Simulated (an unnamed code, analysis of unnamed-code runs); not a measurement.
# BP (F-43m): the host for defect calculations, part 2 of 2

Before any defect goes in: BP (F-43m) at rest, and how it screens a charge.

unnamed code; plane-wave PAW DFT, PBE; relaxation of the host's cell and atoms (the session's first sound run).

So far, mean electronic dielectric tensor: step 3 (dielectric tensors of the host) 9.16. The relaxed cell has a = 4.548 Å (conventional setting).

## Step 4: Primitive cell on a dense mesh

A dense mesh gives the host's converged energy, against which the supercell's sampling is tested.

This step: plane-wave PAW DFT, PBE; single point of the host's primitive cell on a dense mesh (unnamed code).

dense/input.yaml reads:

```yaml
crystal:
  lattice:
    - [0.0, 2.2742023451, 2.2742023451]
    - [2.2742023451, 0.0, 2.2742023451]
    - [2.2742023451, 2.2742023451, 0.0]
  atoms:
    - { symbol: B, position: [0.0, 0.0, 0.0] }
    - { symbol: P, position: [0.25, 0.25, 0.25] }
basis:
  ecutwfc: 420
  xc_grid: 2
hamiltonian:
  xc: pbe
kpoints:
  mp_grid: { grid: [11, 11, 11] }
scf:
  occupations: { method: fermi_dirac, width: 0.01 }
  max_iter: 80
```

The run is started by

```
$ dft run input.yaml --threads 4 --pin off --max-ram 7536MiB --backend cpu --events-out ev --progress --plain --runs-dir out
```

Numbers of over 12 decimals in the logs are rounded to 6 here.

Log:

```text
[...]
Crystal: 2 atoms, lattice volume = 23.524 Å³
Basis set: ecut = 420 eV, 459 PW (Γ), exchange–correlation on 48×48×48 points (8 copies of the dense FFT grid, shifted against one another)
Bands: 8, of which v1, the nominal top of the filled ones, is band 4 counted from 1 (3 counted from 0)
Symmetry: 24 space group operations
[...]
k-points: 56 of 1331 (time reversal used)
[...]
SCF iter   1: F=—  HF=-912.447115 eV  |F-HF|=—  |Δ(HF+E_count)|=         —  Δρ=1.57e-3  dr2=5.32e-4  ethr=1.77e-3  ⟨swp⟩=6.2  Hψ=4208  notcnv=0
[...]
SCF iter   6: F=-912.447199 eV  HF=-912.447199 eV  |F-HF|=3.16e-8  |Δ(HF+E_count)|=   1.31e-7  Δρ=1.21e-5  dr2=4.37e-8  ethr=1.25e-9  ⟨swp⟩=2.0  Hψ=896  notcnv=0
SCF 1 converged in 6 iterations: F = -912.447199 eV  dr2 = 4.37e-8
[...]
SCF converged after 6 iterations
Free energy (F): -912.447199 eV
[...]
Internal energy: -912.447199 eV  (E = F + TS)
E sigma→0 (E₀):  -912.447199 eV
Fermi energy:    9.809230 eV
[...]
```

Wall time 0.82 s (4 threads of Arm Neoverse V2, shared host); peak memory 0.26 GiB; 1.5 s of CPU time.

## Step 5: Self-consistent run

This step: plane-wave PAW DFT, PBE; single point of the defect-free supercell, a test of its k-points (unnamed code).

System of this step: BP (F-43m). The cell holds 64 atoms: 32 B and 32 P. Its edges and angles: a = 9.097 Å, b = 9.097 Å, c = 9.097 Å, α = 90.0°, β = 90.0°, γ = 90.0°.

pristine.sampling/input.yaml reads:

```yaml
crystal:
  lattice:
    - [9.0968093805, 0.0, 0.0]
    - [0.0, 0.0, -9.0968093805]
    - [0.0, 9.0968093805, 0.0]
  atoms:
    - { symbol: B, position: [0.0, 0.0, 0.0] }
    - { symbol: B, position: [0.0, 0.25, 0.25] }
    - { symbol: B, position: [0.25, 0.0, 0.25] }
    - { symbol: B, position: [0.25, 0.25, 0.0] }
    - { symbol: P, position: [0.125, 0.125, 0.375] }
    - { symbol: P, position: [0.125, 0.375, 0.125] }
    - { symbol: P, position: [0.375, 0.125, 0.125] }
    - { symbol: P, position: [0.375, 0.375, 0.375] }
    - { symbol: B, position: [0.0, 0.0, 0.5] }
    - { symbol: B, position: [0.0, 0.25, 0.75] }
    - { symbol: B, position: [0.25, 0.0, 0.75] }
    - { symbol: B, position: [0.25, 0.25, 0.5] }
    - { symbol: P, position: [0.125, 0.125, 0.875] }
    - { symbol: P, position: [0.125, 0.375, 0.625] }
    - { symbol: P, position: [0.375, 0.125, 0.625] }
    - { symbol: P, position: [0.375, 0.375, 0.875] }
    - { symbol: B, position: [0.0, 0.5, 0.0] }
    - { symbol: B, position: [0.0, 0.75, 0.25] }
    - { symbol: B, position: [0.25, 0.5, 0.25] }
    - { symbol: B, position: [0.25, 0.75, 0.0] }
    - { symbol: P, position: [0.125, 0.625, 0.375] }
    - { symbol: P, position: [0.125, 0.875, 0.125] }
    - { symbol: P, position: [0.375, 0.625, 0.125] }
    - { symbol: P, position: [0.375, 0.875, 0.375] }
    - { symbol: B, position: [0.0, 0.5, 0.5] }
    - { symbol: B, position: [0.0, 0.75, 0.75] }
    - { symbol: B, position: [0.25, 0.5, 0.75] }
    - { symbol: B, position: [0.25, 0.75, 0.5] }
    - { symbol: P, position: [0.125, 0.625, 0.875] }
    - { symbol: P, position: [0.125, 0.875, 0.625] }
    - { symbol: P, position: [0.375, 0.625, 0.625] }
    - { symbol: P, position: [0.375, 0.875, 0.875] }
    - { symbol: B, position: [0.5, 0.0, 0.0] }
    - { symbol: B, position: [0.5, 0.25, 0.25] }
    - { symbol: B, position: [0.75, 0.0, 0.25] }
    - { symbol: B, position: [0.75, 0.25, 0.0] }
    - { symbol: P, position: [0.625, 0.125, 0.375] }
    - { symbol: P, position: [0.625, 0.375, 0.125] }
    - { symbol: P, position: [0.875, 0.125, 0.125] }
    - { symbol: P, position: [0.875, 0.375, 0.375] }
    - { symbol: B, position: [0.5, 0.0, 0.5] }
    - { symbol: B, position: [0.5, 0.25, 0.75] }
    - { symbol: B, position: [0.75, 0.0, 0.75] }
    - { symbol: B, position: [0.75, 0.25, 0.5] }
    - { symbol: P, position: [0.625, 0.125, 0.875] }
    - { symbol: P, position: [0.625, 0.375, 0.625] }
    - { symbol: P, position: [0.875, 0.125, 0.625] }
    - { symbol: P, position: [0.875, 0.375, 0.875] }
    - { symbol: B, position: [0.5, 0.5, 0.0] }
    - { symbol: B, position: [0.5, 0.75, 0.25] }
    - { symbol: B, position: [0.75, 0.5, 0.25] }
    - { symbol: B, position: [0.75, 0.75, 0.0] }
    - { symbol: P, position: [0.625, 0.625, 0.375] }
    - { symbol: P, position: [0.625, 0.875, 0.125] }
    - { symbol: P, position: [0.875, 0.625, 0.125] }
    - { symbol: P, position: [0.875, 0.875, 0.375] }
    - { symbol: B, position: [0.5, 0.5, 0.5] }
    - { symbol: B, position: [0.5, 0.75, 0.75] }
    - { symbol: B, position: [0.75, 0.5, 0.75] }
    - { symbol: B, position: [0.75, 0.75, 0.5] }
    - { symbol: P, position: [0.625, 0.625, 0.875] }
    - { symbol: P, position: [0.625, 0.875, 0.625] }
    - { symbol: P, position: [0.875, 0.625, 0.625] }
    - { symbol: P, position: [0.875, 0.875, 0.875] }
basis:
  ecutwfc: 420
  xc_grid: 2
hamiltonian:
  xc: pbe
kpoints:
  mp_grid: { grid: [1, 1, 1] }
scf:
  occupations: { method: fermi_dirac, width: 0.01 }
  max_iter: 80
```

Log:

```text
[...]
Crystal: 64 atoms, lattice volume = 752.779 Å³
Basis set: ecut = 420 eV, 14771 PW (Γ), exchange–correlation on 128×128×128 points (8 copies of the dense FFT grid, shifted against one another)
Bands: 192, of which v1, the nominal top of the filled ones, is band 128 counted from 1 (127 counted from 0)
Symmetry: 768 space group operations
[...]
k-points: 1
[...]
SCF iter   1: F=—  HF=-29191.626953 eV  |F-HF|=—  |Δ(HF+E_count)|=         —  Δρ=2.78e-3  dr2=6.32e-2  ethr=1.77e-3  ⟨swp⟩=8.0  Hψ=993  notcnv=0  defer=17
[...]
SCF iter   3: F=—  HF=-29191.609196 eV  |F-HF|=—  |Δ(HF+E_count)|=   5.66e-3  Δρ=1.97e-4  dr2=1.59e-4  ethr=8.83e-6  ⟨swp⟩=3.0  Hψ=268  notcnv=0  defer=14
automatic band count: iteration 3 solves 148 bands in place of 192: the levels show a gap, and the empty bands left out lie too high to hold charge; the band table lists the bands solved (type scf.n_extra_bands for more)
SCF iter   4: F=—  HF=-29191.610024 eV  |F-HF|=—  |Δ(HF+E_count)|=   8.28e-4  Δρ=6.65e-5  dr2=2.50e-5  ethr=6.22e-8  ⟨swp⟩=2.0  Hψ=262  notcnv=0  defer=14
[...]
SCF iter   6: F=-29191.610068 eV  HF=-29191.610068 eV  |F-HF|=4.82e-8  |Δ(HF+E_count)|=   5.86e-7  Δρ=1.80e-6  dr2=1.62e-8  ethr=2.38e-10  ⟨swp⟩=1.0  Hψ=414  notcnv=0
SCF 1 converged in 6 iterations: F = -29191.610068 eV  dr2 = 1.62e-8
[...]
SCF converged after 6 iterations
Free energy (F): -29191.610068 eV
[...]
Internal energy: -29191.610068 eV  (E = F + TS)
E sigma→0 (E₀):  -29191.610068 eV
Fermi energy:    9.882841 eV
[...]
```

Wall time 2.4 s (4 threads); peak memory 0.72 GiB; 7.4 s of CPU time.

This step gave:

```yaml
energy_over_dense_mesh: 0.1047 eV/atom
```

## Step 6: Summary of results

```
primitive cell vectors, lengths                                     : 3.216, 3.216, 3.216 Å
electronic dielectric constant                                      : 9.16
static dielectric constant                                          : 9.26
gap on the k-mesh of the response run (PBE)                         : 1.27 eV
energy an atom at the zone centre alone less that on the dense mesh : 0.105 eV
```

In words: Step 2: The cell grew by 1.9 % in volume. The k-mesh can miss the band edges, so this gap is an upper bound at this level. All at zero temperature.

[Logs are printed without paths, hosts, clocks, repeated set-up lines and the standing remarks that a program may print on its own settings, such as how far it seeks lower states.]

[Hosts, paths, dates, database ids (printed as entryN), source tags and the programs' standing remarks are cut or masked in the printed files.]

[Runs of the host that timed out are not shown.]

[For some hosts the program warned that the k-mesh of the response run may be too coarse for force constants and the static dielectric constant; such warnings are not always shown.]

[The program warned that the k-mesh of a response run behind this text may be too coarse: force constants, and the static dielectric constant and all else formed from them, are not shown converged.]
